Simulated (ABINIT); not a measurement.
# SnS (Pnma): Bethe-Salpeter spectra with ABINIT

Aim: the absorption spectrum of SnS (Pnma) with electron-hole interaction, and what each part of the kernel does.

Calculated with ABINIT 10.8.3; PBE and many-body steps on it, plane waves.

## Step 1: The structure

It takes space group Pnma (No. 62, orthorhombic). The conventional cell has a = 11.200 Å, b = 3.987 Å, c = 4.334 Å, α = 90.00°, β = 90.00°, γ = 90.00°. Sn has 3 S at 2.63 to 2.67 Å nearest. Nearest to S lie 3 Sn at 2.63 to 2.67 Å. Farther neighbours and most contacts between anions are not listed.

The cell and positions come from the Crystallography Open Database and are kept as given unless a step says otherwise.

## Step 2: Empty states on the mesh, 1×4×4 mesh, 145 bands

This step: ABINIT 10.8.3; DFT, PBE, plane waves, norm-conserving pseudopotentials.

The sums over transitions need many empty states on a uniform mesh; this step solves for them.

Contents of run.abi:

```
acell 3*1.0 Angstrom
rprim 
  11.200000000000 0.000000000000 0.000000000000
  0.000000000000 3.987000000000 0.000000000000
  0.000000000000 0.000000000000 4.334000000000
ntypat 2
znucl 50 16
natom 8
typat 1 1 1 1 2 2 2 2
xred 
  0.119400000000 0.250000000000 0.119800000000
  0.380600000000 0.750000000000 0.619800000000
  0.619400000000 0.250000000000 0.380200000000
  0.880600000000 0.750000000000 0.880200000000
  0.850800000000 0.250000000000 0.479300000000
  0.649200000000 0.750000000000 0.979300000000
  0.350800000000 0.250000000000 0.020700000000
  0.149200000000 0.750000000000 0.520700000000
pp_dirpath "pseudos"
pseudos "Sn.upf, S.upf"
ecut 38
ngkpt 1 4 4
nshiftk 1
shiftk 0 0 0
kptopt 1
chksymbreak 0
iscf -2
irdden 1
istwfk *1
nband 145
nbdbuf 12
tolwfr 1e-09
nstep 60
prtvol 0
indata_prefix "in"
outdata_prefix "out"
tmpdata_prefix "tmp"
```

Run with:

```console
$ OMP_NUM_THREADS=1 mpirun -n 4 abinit run.abi > log
```

Numbers of over 12 decimals in the logs are rounded to 6 here.

Output:

```text
.Version 10.8.3 of ABINIT. v10.8.2 released Aug 2026.

 Symmetries : space group Pn m a (# 62); Bravais oP (primitive ortho.)
[... echo of the input left out ...]
== DATASET  1 ==================================================================
-   mpi_nproc: 4, omp_nthreads: 1 (-1 if OMP is not activated)

--- !DatasetInfo
iteration_state: {dtset: 1, }
dimensions: {natom: 8, nkpt: 9, mband: 145, nsppol: 1, nspinor: 1, nspden: 1, mpw: 14643, }
cutoff_energies: {ecut:  38.0, pawecutdg:  -1.0, }
[...]
1.14931    1.16752    1.16823    1.16828    1.20389    1.20438    1.21481    1.21673
   1.21754    1.22121    1.23458    1.24058    1.25045    1.26046    1.29395    1.29657
   1.29961
 prteigrs : prtvol=0 or 1, do not print more k-points.

== END DATASET(S) ==============================================================
================================================================================

 -outvars: echo values of variables after computation  --------
            nband         145
             nkpt           9
          spgroup          62
 [... the other variables as echoed above ...]

 Calculation completed.
```

Elapsed: 2.8 min, on 4 MPI ranks of AMD EPYC 9R45, shared host; peak memory 0.7 GiB.

This step gave:

| Quantity | Value |
| --- | --- |
| gap | 1.028 eV |
| k of the valence top | 0, 0, 0.5 |
| k of the conduction bottom | 0, 0, 0 |
| least direct gap | 1.417 eV |
| k points computed | 9 |
| lowest point of the top converged band, above the valence top | 24.19 eV |

On this mesh the gap is 1.028 eV.

The density comes from a self-consistent run that is not shown.

## Step 3: Screening, 1×4×4 mesh, 133 bands, screening to 81.6 eV

The RPA dielectric matrix is built and inverted for each q.

This step: RPA screening on PBE, plane waves, norm-conserving pseudopotentials.

run.abi: that of step 2 with these lines changed.

```diff
@@ -26,10 +26,11 @@
 chksymbreak 0
-iscf -2
-irdden 1
 istwfk *1
-nband 145
-nbdbuf 12
-tolwfr 1e-09
-nstep 60
-prtvol 0
+occopt 1
+irdwfk 1
+optdriver 3
+nband 133
+ecuteps 3
+inclvkb 2
+awtr 1
+symchi 1
 indata_prefix "in"
```

Output:

```text
.Version 10.8.3 of ABINIT. v10.8.2 released Aug 2026.

 Symmetries : space group Pn m a (# 62); Bravais oP (primitive ortho.)
[... echo of the input left out ...]
== DATASET  1 ==================================================================
-   mpi_nproc: 4, omp_nthreads: 1 (-1 if OMP is not activated)

--- !DatasetInfo
iteration_state: {dtset: 1, }
dimensions: {natom: 8, nkpt: 9, mband: 133, nsppol: 1, nspinor: 1, nspden: 1, mpw: 14643, }
cutoff_energies: {ecut:  38.0, pawecutdg:  -1.0, }
[...]
--------------------------------------------------------------------------------
[... chi0 elements left out ...]
 For q-point:  0.000010 0.000020 0.000030
  dielectric constant =  13.1137
  dielectric constant without local fields =  14.9796

  Average fulfillment of the sum rule on Im[epsilon] for q-point    1 :     33.02  [%]
[... wings left out ...]
  q-point number  2        q = ( 0.000000, 0.250000, 0.000000) [r.l.u.]
--------------------------------------------------------------------------------
[... chi0 elements left out ...]
  Average fulfillment of the sum rule on Im[epsilon] for q-point    2 :     35.56  [%]

 [... 7 further q-points ...]
```

Run time: 2.5 min. Hardware: 4 MPI ranks; peak memory 4.4 GiB; 9.8 min of CPU time.

Numbers from this step:

- ε∞ with local fields, on this mesh, along the program's q direction: 13.11
- the same without local fields: 14.98
- plasma frequency: 28.25 eV
- plane waves in the screening matrix: 319

Local fields lower ε∞ by 12 %. On a Γ-centred mesh this coarse the value itself is usually too large, while a short band sum pulls it down.

## Step 4: Self-energy, 1×4×4 mesh, 133 bands, screening to 81.6 eV

The self-energy is evaluated for the states that the input lists, and the levels follow from it, in one-shot runs by the linearised quasiparticle equation.

This step: G0W0 on PBE, plane waves, norm-conserving pseudopotentials.

run.abi: that of step 3 with these lines changed.

```diff
@@ -29,8 +29,19 @@
 irdwfk 1
-optdriver 3
+optdriver 4
 nband 133
+gwcalctyp 0
+ecutsigx 38
+symsigma 1
+nkptgw 3
+kptgw 
+  0.0000000000 0.0000000000 0.5000000000
+  0.0000000000 0.0000000000 0.0000000000
+  0.0000000000 0.2500000000 0.0000000000
+bdgw 
+  55 58
+  55 58
+  55 58
 ecuteps 3
-inclvkb 2
-awtr 1
-symchi 1
+irdscr 1
+ppmodel 1
 indata_prefix "in"
```

Output:

```text
.Version 10.8.3 of ABINIT. v10.8.2 released Aug 2026.

 Symmetries : space group Pn m a (# 62); Bravais oP (primitive ortho.)
[... echo of the input left out ...]
== DATASET  1 ==================================================================
-   mpi_nproc: 4, omp_nthreads: 1 (-1 if OMP is not activated)

--- !DatasetInfo
iteration_state: {dtset: 1, }
dimensions: {natom: 8, nkpt: 9, mband: 133, nsppol: 1, nspinor: 1, nspden: 1, mpw: 14643, }
cutoff_energies: {ecut:  38.0, pawecutdg:  -1.0, }
[...]
Band     E0 <VxcDFT>   SigX SigC(E0)      Z dSigC/dE  Sig(E)    E-E0       E
[...]
57   7.684 -10.738  -7.293  -2.724   0.799  -0.251 -10.162   0.576   8.260
       58   7.943 -10.945  -6.848  -3.181   0.799  -0.251 -10.213   0.732   8.676

== END DATASET(S) ==============================================================
================================================================================

 -outvars: echo values of variables after computation  --------
           etotal      0.0000000000E+00
            nband         133
             nkpt           9
          spgroup          62
 [... the other variables as echoed above ...]

 Calculation completed.
```

It took 29 s on 4 MPI ranks; peak memory 4.1 GiB; 1.9 min of CPU time.

Numbers from this step:

| Item | Value |
| --- | --- |
| G0W0 gap on the points computed | 1.298 eV |
| starting gap on the mesh | 1.028 eV |
| k of the valence top | 0, 0, 0.5 |
| k of the conduction bottom | 0, 0, 0 |
| least direct G0W0 gap on the computed points | 1.650 eV |

The gap on the mesh goes from 1.03 eV to 1.30 eV, a correction of +0.27 eV.

The gap opens by 0.270 eV; the next steps shift the empty bands rigidly by 0.270 eV.

## Step 5: Excitons

Light makes an electron and a hole together. The Bethe-Salpeter equation adds their screened attraction and their exchange, in a window of bands around the gap.

This step: Bethe-Salpeter equation on PBE with a scissors shift, plane waves, norm-conserving pseudopotentials.

run.abi: that of step 4 with these lines changed.

```diff
@@ -29,19 +29,17 @@
 irdwfk 1
-optdriver 4
-nband 133
-gwcalctyp 0
-ecutsigx 38
-symsigma 1
-nkptgw 3
-kptgw 
-  0.0000000000 0.0000000000 0.5000000000
-  0.0000000000 0.0000000000 0.0000000000
-  0.0000000000 0.2500000000 0.0000000000
-bdgw 
-  55 58
-  55 58
-  55 58
+optdriver 99
+bs_calctype 1
+mbpt_sciss 0.270 eV
+bs_loband 45
+nband 69
+bs_exchange_term 1
+bs_coulomb_term 11
+bs_coupling 0
+bs_algorithm 1
+bs_freq_mesh 0 8 0.05 eV
+zcut 0.15 eV
 ecuteps 3
+ecutwfn 19
+inclvkb 2
 irdscr 1
-ppmodel 1
 indata_prefix "in"
```

Output:

```text
.Version 10.8.3 of ABINIT. v10.8.2 released Aug 2026.

 Symmetries : space group Pn m a (# 62); Bravais oP (primitive ortho.)
[... echo of the input left out ...]
== DATASET  1 ==================================================================
-   mpi_nproc: 4, omp_nthreads: 1 (-1 if OMP is not activated)

--- !DatasetInfo
iteration_state: {dtset: 1, }
dimensions: {natom: 8, nkpt: 9, mband: 69, nsppol: 1, nspinor: 1, nspden: 1, mpw: 5192, }
cutoff_energies: {ecut:  19.0, pawecutdg:  -1.0, }
electrons: {nelect:   1.12000000E+02, charge:   0.00000000E+00, occopt:   1.00000000E+00, tsmear:   1.00000000E-02, }

 Exciton: Calculation of dielectric properties by solving the Bethe-Salpeter equation
 in frequency domain and reciprocal space on a transitions basis set.
 Based on a program developed by L. Reining, V. Olevano, F. Sottile,
 S. Albrecht, and G. Onida. Incorporated in ABINIT by M. Giantomassi.

.Using double precision arithmetic ; gwpc =  8

[... cell and pseudopotentials left out ...]
--------------------------------------------------------------------------------

 ==== K-mesh for the wavefunctions ====
 Number of points in the irreducible wedge :     9
[... list of points left out ...]
 Together with  8 symmetry operations and time-reversal symmetry
 yields    16 points in the full Brillouin Zone.

 ==== Q-mesh for the screening function ====
 Number of points in the irreducible wedge :     9
[... list of points left out ...]
 Together with  8 symmetry operations and time-reversal symmetry
 yields    16 points in the full Brillouin Zone.

 vcoul_init : cutoff-mode = AUXILIARY_FUNCTION
 q-points for optical limit:   1
     1)      0.000010    0.000020    0.000030
 setmesh: FFT mesh size selected  =    60x   24x   24
          total number of points  =        34560

 ==== Fundamental parameters for the solution of the Bethe-Salpeter equation: ====
 Algorithm: Direct diagonalization.
 Dimension of the v, W matrices,  npweps  = 319
 Cutoff for the wavefunctions,    npwwfn  = 5159
 Number of k-points in the IBZ,   nkibz   = 9
 Highest empty band included,     nband   = 69
 === Spin UP ===
 Number of resonant transitions          2496
 Lowest occupied state                   45
 Highest occupied state                  56
 Lowest unoccupied state                 57
 Highest unoccupied state                69
 Minimum frequency [eV]           Emin    =   0.00
 Maximum frequency [eV]           Emax    =   8.00
 Frequency step [eV]              dE      =   0.05
 Lorentzian broadening [eV]       eta     =   0.15
 RPA L0 with KS energies and KS wavefunctions
 Scissors operator energy [eV] =          0.27
 Local fields effects (v term) included
 Excitonic effects (W term) included
 Full W_GG' included
 W is read from an external SCR file
 Resonant-only calculation (Hermitian case)

 Calculating epsilon_Macro(q-->0,w), along the following directions:
 q = (  3.368504  0.000000  0.000000) [r.l.u.]
 q = (  0.000000  1.199127  0.000000) [r.l.u.]
 q = (  0.000000  0.000000  1.303491) [r.l.u.]
 q = (  3.368504  0.000000  0.000000) [r.l.u.]
 q = (  0.000000  1.199127  0.000000) [r.l.u.]
 q = (  0.000000  0.000000  1.303491) [r.l.u.]
 Number of electrons calculated from density =  111.5870; Expected =  112.0000
 average of density, n =  0.085440
 r_s =    1.4085
 omega_plasma =   28.1960 [eV]

. Writing resonant excitonic Hamiltonian on file out_BSR; file size=   0.05 [Gb].
 Direct diagonalization of the resonant excitonic Hamiltonian, Matrix size= 2496
. Using LAPACK sequential version.
 Excitonic eigenvalues in eV up to n=   32
   1.50809   1.52062   1.56422   1.69419   1.69721   1.71253   1.73071   1.75404
   1.76718   1.77477   1.79063   1.82360   1.87718   1.88107   1.99038   1.99453
   1.99587   2.03865   2.04209   2.07130   2.07268   2.08223   2.10436   2.10540
   2.15296   2.17245   2.17526   2.18417   2.18913   2.19830   2.21238   2.24875

 First excitonic eigenvalue=    1.51 [eV]
 Last  excitonic eigenvalue=   19.18 [eV]

 GW  direct gap       1.69  0.00 [eV]
 EXC direct gap       1.51  0.00 [eV]
 EXC binding energy   0.18  0.00 [eV]

 Excitonic eigenvalues up to the GW energy gap [eV]
  1 (  1.51  0.00)
  2 (  1.52  0.00)
  3 (  1.56  0.00)

 Macroscopic dielectric function:
 omega [eV] <KS_RPA_nlf>  <GW_RPA_nlf>  <BSE>
   0.0000  18.9047   0.0000  17.2106   0.0000  19.4209   0.0000
   0.0500  18.9125   0.0479  17.2161   0.0331  19.4291   0.0503
   0.1000  18.9360   0.0962  17.2324   0.0664  19.4537   0.1010
   0.1500  18.9752   0.1453  17.2596   0.1001  19.4949   0.1524
   0.2000  19.0306   0.1955  17.2980   0.1344  19.5531   0.2050
   0.2500  19.1025   0.2474  17.3477   0.1694  19.6286   0.2591
   0.3000  19.1916   0.3013  17.4090   0.2055  19.7219   0.3153
   0.3500  19.2984   0.3577  17.4822   0.2428  19.8339   0.3740
   0.4000  19.4239   0.4174  17.5679   0.2816  19.9653   0.4359
   0.4500  19.5692   0.4809  17.6665   0.3223  20.1172   0.5014

 Writing KS-RPA macroscopic dielectric function without local fields to file: out_RPA_NLF_MDF
 Writing GW-RPA macroscopic dielectric function without local fields to file: out_GW_NLF_MDF
 Writing EXC Macroscopic dielectric function to file: out_EXC_MDF

== END DATASET(S) ==============================================================
================================================================================

 -outvars: echo values of variables after computation  --------
           etotal      0.0000000000E+00
            nband          69
             nkpt           9
          spgroup          62
 [... the other variables as echoed above ...]

 Calculation completed.
```

The job ended after 4.4 min (4 MPI ranks; peak memory 1.3 GiB).

Numbers from this step:

* direct gap of the transition levels: 1.687 eV
* transitions in the window: 2496
* first strong exciton (over a fiftieth of the strongest listed): 1.521 eV
* lowest state: 1.508 eV
* binding of the lowest state below the direct gap: 0.1790 eV
* Coulomb term of one mesh cell: 0.2140 eV

The binding is 0.84 times the screened Coulomb term of one mesh cell (0.21 eV), so it is not shown settled.

The lowest state lies at 1.508 eV, 0.179 eV under the direct gap.

Lines within 3 meV are set at the lowest of them, and the highest group, which the list may cut short, is left out. Lines of the exciton spectrum (strongest = 100):

```
position (eV)  oscillator strength, relative
        1.508                            0.0
        1.521                             26
        1.564                            0.3
        1.694                             34
        1.697                            0.0
        1.712                             19
        1.731                            0.0
        1.754                            100
        1.767                            0.0
        1.775                            0.0
        1.791                            1.9
        1.824                            0.0
        1.877                            0.0
        1.881                             18
        1.990                            0.1
```

The ε₂ has structure finer than the step of the table below, so its rows give means over 0.25 eV, whole bins alone (the curve runs from 0 to 7.95 eV). Peaks (eV: height): BSE 1.750: 27.2, 2.200: 32.6, 3.250: 19.1; no electron-hole interaction 1.950: 21.1, 2.450: 28.6, 4.200: 19.5; Kohn-Sham, no shift 1.700: 21.0, 2.200: 28.4, 3.200: 18.3, 3.900: 19.5.

Mean over the three Cartesian directions of q; broadening 0.15 eV; transition window only. Limits: finite bands, cutoff and mesh; no spin-orbit coupling; coarse k mesh; exciton not shown settled in the k mesh. ε₂ against photon energy; means over each step:

```
photon energy (eV)    BSE  no electron-hole interaction  Kohn-Sham, no shift
              0.25  0.262                         0.171                0.250
              0.50  0.578                         0.368                0.556
              0.75   1.04                         0.634                 1.02
              1.00   1.91                          1.06                 1.96
              1.25   4.21                          1.91                 4.88
              1.50   12.3                          4.54                 13.0
              1.75   24.5                          12.1                 19.1
              2.00   24.6                          19.3                 21.3
              2.25   31.3                          20.6                 27.3
              2.50   26.0                          27.4                 23.8
              2.75   20.7                          24.2                 16.7
              3.00   15.7                          17.3                 14.7
              3.25   18.0                          14.5                 17.3
              3.50   14.4                          17.4                 15.8
              3.75   14.4                          15.7                 19.1
              4.00   14.9                          19.0                 18.6
              4.25   11.8                          18.8                 15.0
              4.50   8.28                          15.4                 10.7
              4.75   8.06                          10.9                 9.91
              5.00   7.32                          10.0                 8.41
              5.25   6.00                          8.54                 7.37
              5.50   5.90                          7.39                 8.07
              5.75   6.26                          8.04                 7.44
              6.00   5.45                          7.56                 7.03
              6.25   5.88                          6.97                 6.62
              6.50   5.15                          6.76                 5.29
              6.75   4.31                          5.39                 4.67
              7.00   4.06                          4.68                 3.90
              7.25   2.69                          4.03                 2.40
              7.50   1.92                          2.48                 2.07
              7.75   1.84                          2.08                 2.03
```

(Part 1 of 3 ends here.)

[Paths, hosts, dates, memory and timing lines, banners, echoed tables and standing remarks are left out of the program output.]

[Logs are printed without paths, hosts, clocks, repeated set-up lines and the standing remarks that a program may print on its own settings, such as how far it seeks lower states.]

[Runs of the session that timed out or met a known fault of the program may be left out.]

[Hosts, paths, dates, database ids (printed as entryN), source tags and the programs' standing remarks are cut or masked in the printed files.]

[G0W0 gaps are taken among the corrected bands and points alone; a level outside them can change the order at an edge.]

[Where the unnamed code stands beside ABINIT at settings called matched, ABINIT's density can come from a denser mesh and the files from another edition; pairs whose starting gaps differed by over 0.03 eV were left out, so agreement reads better than it is.]
